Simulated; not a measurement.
# Charge state −1 of H_i (antibonding, by N) in AlGaN2 (P3m1)

Aim: the structure, spin and electronic states of H_i (antibonding, by N) in AlGaN2 (P3m1) with charge −1. The model is a cell of 72 host atoms with 1 H put in.

Main program and level: unnamed code; plane-wave PAW DFT, PBEsol; relaxation and single points of a defect supercell at fixed charge in a uniform background.

## Step 1: Starting point

The cell holds 73 atoms: 18 Al, 18 Ga, 36 N and 1 H. Its edges and angles: a = 9.440 Å, b = 9.440 Å, c = 10.193 Å, α = 90.0°, β = 90.0°, γ = 120.0°. It derives from AlGaN2 (space group P3m1). Nearest the centre at fractional (0.495, 0.505, 0.586): H73 at 0.00 Å, N39 at 1.03 Å, Al33 at 1.81 Å, Al65 at 1.81 Å, Ga38 at 1.92 Å, N47 at 2.37 Å, N15 at 2.37 Å, Al41 at 2.79 Å. The cell carries charge −1.

Coordinates:

```xyz
73
Lattice="9.4401 0.0000 0.0000 -4.7200 8.1753 0.0000 0.0000 0.0000 10.1926" Properties=species:S:1:pos:R:3 pbc="T T T"
Al    0.0000    0.0000    5.0939
Ga    1.5733    0.9084    2.5339
N     1.5733    0.9084    0.5736
N     0.0000    0.0000    3.1959
Al    0.0000    0.0000   10.1902
Ga    1.5733    0.9084    7.6302
N     1.5733    0.9084    5.6700
N     0.0000    0.0000    8.2923
Al   -1.5733    2.7251    5.0939
Ga    0.0000    3.6335    2.5339
N     0.0000    3.6335    0.5736
N    -1.5733    2.7251    3.1959
Al   -1.5733    2.7251   10.1902
Ga    0.0000    3.6335    7.6302
N     0.0000    3.6335    5.6700
N    -1.5733    2.7251    8.2923
Al   -3.1467    5.4502    5.0939
Ga   -1.5733    6.3586    2.5339
N    -1.5733    6.3586    0.5736
N    -3.1467    5.4502    3.1959
Al   -3.1467    5.4502   10.1902
Ga   -1.5733    6.3586    7.6302
N    -1.5733    6.3586    5.6700
N    -3.1467    5.4502    8.2923
Al    3.1467    0.0000    5.0939
Ga    4.7200    0.9084    2.5339
N     4.7200    0.9084    0.5736
N     3.1467    0.0000    3.1959
Al    3.1467    0.0000   10.1902
Ga    4.7200    0.9084    7.6302
N     4.7200    0.9084    5.6700
N     3.1467    0.0000    8.2923
Al    1.5733    2.7251    5.0939
Ga    3.1467    3.6335    2.5339
N     3.1467    3.6335    0.5736
N     1.5733    2.7251    3.1959
Al    1.5733    2.7251   10.1902
Ga    3.1467    3.6335    7.6302
N     3.1467    3.6335    5.6700
N     1.5733    2.7251    8.2923
Al    0.0000    5.4502    5.0939
Ga    1.5733    6.3586    2.5339
N     1.5733    6.3586    0.5736
N     0.0000    5.4502    3.1959
Al    0.0000    5.4502   10.1902
Ga    1.5733    6.3586    7.6302
N     1.5733    6.3586    5.6700
N     0.0000    5.4502    8.2923
Al    6.2934    0.0000    5.0939
Ga    7.8667    0.9084    2.5339
N     7.8667    0.9084    0.5736
N     6.2934    0.0000    3.1959
Al    6.2934    0.0000   10.1902
Ga    7.8667    0.9084    7.6302
N     7.8667    0.9084    5.6700
N     6.2934    0.0000    8.2923
Al    4.7200    2.7251    5.0939
Ga    6.2934    3.6335    2.5339
N     6.2934    3.6335    0.5736
N     4.7200    2.7251    3.1959
Al    4.7200    2.7251   10.1902
Ga    6.2934    3.6335    7.6302
N     6.2934    3.6335    5.6700
N     4.7200    2.7251    8.2923
Al    3.1467    5.4502    5.0939
Ga    4.7200    6.3586    2.5339
N     4.7200    6.3586    0.5736
N     3.1467    5.4502    3.1959
Al    3.1467    5.4502   10.1902
Ga    4.7200    6.3586    7.6302
N     4.7200    6.3586    5.6700
N     3.1467    5.4502    8.2923
H     2.2957    4.1248    5.9763
```

The host's dielectric constants go in as inputs: (5.11, 5.11, 5.28) for the electrons alone, (9.11, 9.11, 10.27) with the ions, from a response run on this crystal (DFPT, PBEsol) at that run's own cell.

The cell's shortest repeat is 9.4 Å.

## Step 2: Relaxation, PBEsol

Each atom starts 0.05 Å or so off its site in a random direction: a symmetric start keeps its symmetry, and would miss off-centre moves and Jahn–Teller distortions. Forces are taken at one point at (¼, ¼, ¼). The cell holds 1 electron more than the neutral one, with a uniform background that keeps it neutral on the whole.

File qm1.relax/input.yaml:

```yaml
crystal:
  lattice:
    - [3.14668549, 0.0, 0.0]
    - [-1.57334275, 2.72510957, 0.0]
    - [0.0, 0.0, 5.09631801]
  atoms:
    - { symbol: Al, position: [0.0, 0.0, 0.99952902] }
    - { symbol: Ga, position: [0.66666667, 0.33333333, 0.4972043] }
    - { symbol: "N", position: [0.66666667, 0.33333333, 0.11255905] }
    - { symbol: "N", position: [0.0, 0.0, 0.62710764] }
  supercell: [3, 3, 2]
  defects:
    - { interstitial: { symbol: H, position: [0.49546, 0.50454, 0.586336] } }
total_charge: -1
basis:
  ecutwfc: 420
  xc_grid: 2
hamiltonian:
  xc: pbesol
kpoints:
  mp_grid: { grid: [1, 1, 1], shift: [0.25, 0.25, 0.25] }
scf:
  occupations: { method: fixed }
  max_iter: 100
output:
  forces: true
  charged_corrections: { epsilon: [5.11, 5.11, 5.28], static_epsilon: [9.11, 9.11, 10.27] }
relax:
  f_tol: 0.02
  max_steps: 80
  random_displacement: { amplitude: 0.05, seed: 9629 }
checkpoint:
  write: "../qm1.relax.run"
  compress: false
  write_wavefunctions: true
  write_every: 100000
```

Launch:

```
$ dft run input.yaml --threads 4 --pin off --max-ram 7536MiB --backend cpu --events-out ev --progress --plain --runs-dir out
```

Numbers of over 12 decimals in the logs are rounded to 6 here.

Log:

```text
[... repeated set-up lines and file paths are left out, and long positions are rounded to six places ...]
Engine: dft, aarch64-unknown-linux-gnu
Pseudopotentials: kind: paw
Pseudopotential: Al, paw, valence charge 3, recommended cutoff 420 eV (normal), Al.paw
Pseudopotential: Ga, paw, valence charge 13, recommended cutoff 420 eV (normal), Ga.paw
Pseudopotential: N, paw, valence charge 5, recommended cutoff 420 eV (normal), N.paw
Pseudopotential: H, paw, valence charge 1, recommended cutoff 420 eV (normal), H.paw
Functional definition: PBEsol
  exchange = pbesol_x
  correlation = pbesol_c
Crystal: 73 atoms, lattice volume = 786.622 Å³
Basis set: ecut = 420 eV, 15335 PW (Γ), exchange–correlation on 128×128×144 points (8 copies of the dense FFT grid, shifted against one another)
Bands: 308, of which v1, the nominal top of the filled ones, is band 235 counted from 1 (234 counted from 0)
Symmetry: 1 space group operations
k-points: 1
Non-local potential: Al, projectors of the file, l = 0: 2, l = 1: 2, l = 2: 1
Non-local potential: Ga, projectors of the file, l = 0: 2, l = 1: 2, l = 2: 3, l = 3: 1
Non-local potential: N, projectors of the file, l = 0: 2, l = 1: 2, l = 2: 1
Non-local potential: H, projectors of the file, l = 0: 2, l = 1: 1
PAW form: soft (Blöchl's): semilocal exchange-correlation on the pseudo side does not see the compensation charge
PAW frozen core: Al, regenerated for the run's functional, and the local potential with it (the file was generated under x = pbe(κ = 0.804, μ = 0.219515), c = pbe(β = 0.066725))
PAW frozen core: Ga, regenerated for the run's functional, and the local potential with it (the file was generated under x = pbe(κ = 0.804, μ = 0.219515), c = pbe(β = 0.066725))
PAW frozen core: N, regenerated for the run's functional, and the local potential with it (the file was generated under x = pbe(κ = 0.804, μ = 0.219515), c = pbe(β = 0.066725))
PAW one-centre angular grid: Al, 110 points (default); XC on 64 Gauss nodes
PAW one-centre angular grid: Ga, 590 points (default); XC on 64 Gauss nodes
PAW one-centre angular grid: N, 110 points (default); XC on 64 Gauss nodes
PAW one-centre angular grid: H, 110 points (default); XC on 64 Gauss nodes
Initial density: superposition of atomic densities (neutral atoms scaled as one to the charged cell's electrons: chi_scale 0, normalization atom), corrected by the library's trained network
Initial wavefunctions: pseudopotential atomic-orbital guess
Functional: x = pbesol(κ = 0.804, μ = 0.123457), c = pbesol(β = 0.046)
SCF iter   1: F=—  HF=-90517.336643 eV  |F-HF|=—  |Δ(HF+E_count)|=         —  Δρ=1.89e-2  dr2=3.05e0  ethr=1.77e-3  ⟨swp⟩=5.0  Hψ=1021  notcnv=0  defer=69
preconditioner: auto → Resta (q_TF=auto, 2.504 Å⁻¹)  ε∞=4.5  [insulator: Δε(μ)=0.384 eV  Ē_g=15.400 eV  n_scr=212 (ndim 8)  ℏωp=28.7 eV  f_vac=0.000  ε∞_Penn≈4.5]
SCF iter   2: F=—  HF=-90516.584319 eV  |F-HF|=—  |Δ(HF+E_count)|=   7.52e-1  Δρ=5.01e-3  dr2=1.95e-1  ethr=6.49e-4  ⟨swp⟩=3.0  Hψ=549  notcnv=0  defer=70
SCF iter   3: F=—  HF=-90516.542170 eV  |F-HF|=—  |Δ(HF+E_count)|=   4.21e-2  Δρ=2.66e-3  dr2=6.13e-2  ethr=4.16e-5  ⟨swp⟩=3.0  Hψ=481  notcnv=0  defer=71
SCF iter   4: F=—  HF=-90516.532003 eV  |F-HF|=—  |Δ(HF+E_count)|=   1.02e-2  Δρ=1.01e-3  dr2=1.17e-2  ethr=1.30e-5  ⟨swp⟩=2.0  Hψ=479  notcnv=0  defer=71
SCF iter   5: F=—  HF=-90516.531556 eV  |F-HF|=—  |Δ(HF+E_count)|=   4.48e-4  Δρ=4.27e-4  dr2=9.18e-4  ethr=2.48e-6  ⟨swp⟩=2.0  Hψ=479  notcnv=0  defer=71
SCF iter   6: F=—  HF=-90516.532401 eV  |F-HF|=—  |Δ(HF+E_count)|=   8.45e-4  Δρ=1.73e-4  dr2=2.54e-4  ethr=1.95e-7  ⟨swp⟩=2.0  Hψ=543  notcnv=0  defer=68
SCF iter   7: F=—  HF=-90516.532249 eV  |F-HF|=—  |Δ(HF+E_count)|=   1.51e-4  Δρ=3.18e-5  dr2=8.44e-6  ethr=5.40e-8  ⟨swp⟩=2.0  Hψ=477  notcnv=0  defer=68
SCF iter   8: F=-90516.532254 eV  HF=-90516.532254 eV  |F-HF|=6.21e-7  |Δ(HF+E_count)|=   5.40e-6  Δρ=1.93e-5  dr2=2.67e-6  ethr=1.80e-9  ⟨swp⟩=4.0  Hψ=891  notcnv=0
SCF 1 converged in 8 iterations: F = -90516.532254 eV  dr2 = 2.67e-6
  greatest PAW one-centre occupation: 0.996 electrons in one spin orbital (limit 2), on the Ga atom at site 37 (counted from 0), in its partial waves of l = 2
relax step   1: F+E_penalty+E_count = -90516.53225386 eV  Δ(F+E_penalty+E_count) = +0.000e0 eV  max|allowed force component| = 2.423e0 eV/Å  Δτ_max = 0.0000 Å  (8 SCF iters, dr2 threshold 1.00e-5 eV, accepted)
[... the SCF cycles and remarks between the steps are left out from here to the last step ...]
relax step   2: F+E_penalty+E_count = -90518.08186493 eV  Δ(F+E_penalty+E_count) = -1.550e0 eV  max|allowed force component| = 1.320e0 eV/Å  Δτ_max = 0.0886 Å  (6 SCF iters, dr2 threshold 1.00e-4 eV, accepted)
relax step   3: F+E_penalty+E_count = -90518.69261916 eV  Δ(F+E_penalty+E_count) = -6.108e-1 eV  max|allowed force component| = 4.563e-1 eV/Å  Δτ_max = 0.1328 Å  (6 SCF iters, dr2 threshold 1.00e-4 eV, accepted)
relax step   4: F+E_penalty+E_count = -90518.75912653 eV  Δ(F+E_penalty+E_count) = -6.651e-2 eV  max|allowed force component| = 5.630e-1 eV/Å  Δτ_max = 0.0758 Å  (5 SCF iters, dr2 threshold 2.49e-5 eV, accepted)
relax step   5: F+E_penalty+E_count = -90519.03933959 eV  Δ(F+E_penalty+E_count) = -2.802e-1 eV  max|allowed force component| = 1.595e0 eV/Å  Δτ_max = 0.1963 Å  (7 SCF iters, dr2 threshold 3.79e-5 eV, accepted)
relax step   6: F+E_penalty+E_count = -90519.77065833 eV  Δ(F+E_penalty+E_count) = -7.313e-1 eV  max|allowed force component| = 2.817e0 eV/Å  Δτ_max = 0.1948 Å  (6 SCF iters, dr2 threshold 1.00e-4 eV, accepted)
relax step   7: F+E_penalty+E_count = -90520.84404059 eV  Δ(F+E_penalty+E_count) = -1.073e0 eV  max|allowed force component| = 2.666e0 eV/Å  Δτ_max = 0.1947 Å  (5 SCF iters, dr2 threshold 1.00e-4 eV, accepted)
relax step   8: F+E_penalty+E_count = -90521.79713373 eV  Δ(F+E_penalty+E_count) = -9.531e-1 eV  max|allowed force component| = 1.364e0 eV/Å  Δτ_max = 0.1950 Å  (5 SCF iters, dr2 threshold 1.00e-4 eV, accepted)
relax step   9: F+E_penalty+E_count = -90522.14393593 eV  Δ(F+E_penalty+E_count) = -3.468e-1 eV  max|allowed force component| = 5.229e-1 eV/Å  Δτ_max = 0.2000 Å  (5 SCF iters, dr2 threshold 1.00e-4 eV, accepted)
relax step  10: F+E_penalty+E_count = -90522.20605324 eV  Δ(F+E_penalty+E_count) = -6.212e-2 eV  max|allowed force component| = 8.355e-2 eV/Å  Δτ_max = 0.1006 Å  (5 SCF iters, dr2 threshold 4.02e-5 eV, accepted)
relax step  11: F+E_penalty+E_count = -90522.20781706 eV  Δ(F+E_penalty+E_count) = -1.764e-3 eV  max|allowed force component| = 2.557e-2 eV/Å  Δτ_max = 0.0093 Å  (6 SCF iters, dr2 threshold 4.36e-7 eV, accepted)
relax step  12: F+E_penalty+E_count = -90522.20755010 eV  Δ(F+E_penalty+E_count) = +2.670e-4 eV  max|allowed force component| = 4.025e-2 eV/Å  Δτ_max = 0.0055 Å  (6 SCF iters, rejected (line search))
SCF iter   1: F=—  HF=-90522.208655 eV  |F-HF|=—  |Δ(HF+E_count)|=         —  Δρ=2.90e-4  dr2=5.07e-4  ethr=1.12e-6  ⟨swp⟩=4.0  Hψ=617  notcnv=0  defer=71
SCF iter   2: F=—  HF=-90522.208538 eV  |F-HF|=—  |Δ(HF+E_count)|=   1.17e-4  Δρ=1.60e-4  dr2=1.62e-4  ethr=1.08e-7  ⟨swp⟩=1.0  Hψ=316  notcnv=0  defer=67
SCF iter   3: F=—  HF=-90522.208508 eV  |F-HF|=—  |Δ(HF+E_count)|=   3.05e-5  Δρ=2.54e-5  dr2=4.09e-6  ethr=3.46e-8  ⟨swp⟩=2.0  Hψ=453  notcnv=0  defer=67
SCF iter   4: F=—  HF=-90522.208143 eV  |F-HF|=—  |Δ(HF+E_count)|=   3.65e-4  Δρ=1.14e-5  dr2=8.18e-7  ethr=8.70e-10  ⟨swp⟩=2.0  Hψ=476  notcnv=0  defer=67
SCF iter   5: F=—  HF=-90522.208143 eV  |F-HF|=—  |Δ(HF+E_count)|=   1.05e-7  Δρ=4.84e-6  dr2=1.67e-7  ethr=1.74e-10  ⟨swp⟩=2.0  Hψ=442  notcnv=0  defer=67
SCF iter   6: F=-90522.208143 eV  HF=-90522.208143 eV  |F-HF|=2.10e-8  |Δ(HF+E_count)|=   1.39e-8  Δρ=1.57e-6  dr2=1.70e-8  ethr=2.13e-11  ⟨swp⟩=4.0  Hψ=783  notcnv=0
SCF 13 converged in 6 iterations: F = -90522.208143 eV  dr2 = 1.70e-8
relax step  13: F+E_penalty+E_count = -90522.20814299 eV  Δ(F+E_penalty+E_count) = -3.259e-4 eV  max|allowed force component| = 3.679e-3 eV/Å  Δτ_max = 0.0022 Å  (6 SCF iters, accepted)
NSCF: frozen V_eff on 1 k-points
the band table was solved once a step of the walk had ended and its energy, with any forces and stress, was formed, with the checks that follow a solve (1350 applications of the Hamiltonian). They found nothing against the state; [...]
SCF converged after 6 iterations
Free energy (F): -90522.208143 eV
Harris-Foulkes:  -90522.208143 eV  (|F-HF|=2.10e-8)
Internal energy: -90522.208143 eV  (E = F + TS)
E sigma→0 (E₀):  -90522.208143 eV
Fermi energy:    9.831266 eV
--- Per-component energies (eV) ---
  E_band       = 1.751953
  E_kinetic    = 7327.721571
  E_local      = -46050.826280  (includes V_loc(G=0)·N_el)
  E_nonlocal   = 9569.081777
  E_hartree    = 20908.926624
  E_xc         = -4132.274327
  E_vxc        = -4371.948426  (∫ρ·V_xc dr)
  E_paw        = -47768.949664  (= ΣΔE_a)
  E_vpaw       = -8290.135267  (= ΣTr[D̂ρ^β])
  E_aug_tail   = 0.000902  (compensation charges beyond the density's cutoff)
  E_ewald      = -30392.778408
  E_core_change = 16.889661  (= ΣΔE_core)
  E_smearing   = -0.000000  (= −TS)
  E_closure    = -0.000000  (closes the sum)
  E_deformation_potential = -17.655773  (in the stress; not in F)
  Σ components = -90522.208143   (vs F -90522.208143, Δ=0.00e0)
--- Forces (eV/Å), atoms counted from 1 ---
  atom   1  Al     0.00060758    -0.00047802    -0.00044456
  atom   2  Ga     0.00100623     0.00022819     0.00002552
  [... 12 atoms left out ...]
  atom  15  N      0.00022240     0.00338730    -0.00091662
  [... 17 atoms left out ...]
  atom  33  Al     0.00012512    -0.00160675     0.00002105
  [... 4 atoms left out ...]
  atom  38  Ga     0.00367703    -0.00156271     0.00127843
  atom  39  N     -0.00108156     0.00076427    -0.00089474
  atom  40  N     -0.00046855    -0.00099642     0.00039328
  atom  41  Al     0.00062116    -0.00118446     0.00023810
  [... 5 atoms left out ...]
  atom  47  N     -0.00249975    -0.00149401    -0.00026696
  [... 17 atoms left out ...]
  atom  65  Al     0.00124130     0.00041017    -0.00074614
  [... 6 atoms left out ...]
  atom  72  N      0.00315253     0.00187430     0.00066433
  atom  73  H     -0.00366173    -0.00139849    -0.00185664
  max |Σ_I F_I| component: 1.17e-4 eV/Å
--- Charged-cell corrections in eV (Makov–Payne, q = -1.000 e, ε = [9.110, 9.110, 10.270]) ---
  F (periodic)     = -90522.208143  (uncorrected; the corrections below are reported, never added to it)
  E_corr1          = +0.234677  (monopole, q²α_M/2ε̄L, of the cell on which ε is isotropic)
  F Makov-Payne    = -90521.973466  (F + E_corr1; no measured alignment; for a localised charge, not one spread in a band: unchecked)
  no potential alignment in this run, which stands beside a crystal: run the host's input off dft write-host-input, and read the two finished runs by dft place-levels (neither reads a slab, a wire or a sheet, whose cell leaves a vacuum)
--- Band table (eV) ---
  k-point 0: bands = ["-7.0015", "-6.7716", "-6.7450", "-6.6712", [... 300 left out ...] "17.7054", "17.7522", "17.7800", "17.8197"]
--- Relaxed structure (13 steps of the walk, 12 accepted, 0 SCFs on fresh bases) ---
  F+E_penalty+E_count = -90522.20814299 eV   max|allowed force component| = 3.679e-3 eV/Å
  atoms:
    - { symbol: Al, position: [0.000164, -0.000865, 0.499559] }
    - { symbol: Ga, position: [0.222067, 0.109286, 0.248823] }
    [... 12 atoms left out ...]
    - { symbol: N, position: [0.216806, 0.439951, 0.548754] }
    [... 17 atoms left out ...]
    - { symbol: Al, position: [0.334536, 0.333594, 0.498605] }
    [... 4 atoms left out ...]
    - { symbol: Ga, position: [0.549223, 0.450126, 0.744874] }
    - { symbol: N, position: [0.559162, 0.440348, 0.549358] }
    - { symbol: N, position: [0.329328, 0.323120, 0.819717] }
    - { symbol: Al, position: [0.334427, 0.664753, 0.498500] }
    [... 5 atoms left out ...]
    - { symbol: N, position: [0.559181, 0.782437, 0.548704] }
    [... 17 atoms left out ...]
    - { symbol: Al, position: [0.665728, 0.664821, 0.498567] }
    [... 6 atoms left out ...]
    - { symbol: N, position: [0.676185, 0.670076, 0.819729] }
    - { symbol: H, position: [0.444737, 0.554615, 0.681017] }
```

Elapsed: 2 min, on 4 threads of Arm Neoverse V2, shared host; peak memory 1.8 GiB.

Step by step:

```csv
step,energy less that of the first step (eV),largest force component (eV/Å)
1,0.0000,2.4229
2,-1.5496,1.3202
3,-2.1604,0.4563
4,-2.2269,0.5630
5,-2.5071,1.5948
6,-3.2384,2.8170
7,-4.3118,2.6659
8,-5.2649,1.3644
9,-5.6117,0.5229
10,-5.6738,0.0835
11,-5.6756,0.0256
12,-5.6753,0.0402
13,-5.6759,0.0037
```

Relaxation step 12 was tried and not accepted.

The atoms that moved most (Å, from the sites as typed, ahead of the random displacement, the mean shift of all atoms taken out):

```csv
atom,dx,dy,dz,length
H73,-0.715,0.413,0.965,1.270
Ga46,0.009,-0.118,-0.043,0.125
Ga14,0.105,0.050,-0.042,0.124
Ga38,-0.086,0.050,-0.038,0.107
N72,0.074,0.032,0.063,0.102
N40,0.011,-0.080,0.063,0.102
N39,0.054,-0.030,-0.070,0.093
N47,0.013,0.042,-0.077,0.089
```

The largest force component ends at 0.0037 eV/Å, within the tolerance of 0.02 eV/Å. The energy fell by 5.68 eV, counted from the randomly displaced start.

Neighbours of H73 at the end:

```csv
atom,distance (Å)
Ga46,1.821
Ga14,1.824
Ga38,1.828
N47,2.300
N15,2.300
N39,2.301
N48,2.358
N72,2.362
N40,2.362
```

[end of part 1 of 2]

[Logs are printed without paths, hosts, clocks, repeated set-up lines and the standing remarks that a program may print on its own settings, such as how far it seeks lower states.]

[Hosts, paths, dates, database ids (printed as entryN), source tags and the programs' standing remarks are cut or masked in the printed files.]

[A defect's name tells the site on which it was built; relaxed atoms can leave that site.]

[For some hosts the program warned that the k-mesh of the response run may be too coarse for force constants and the static dielectric constant; such warnings are not shown here.]
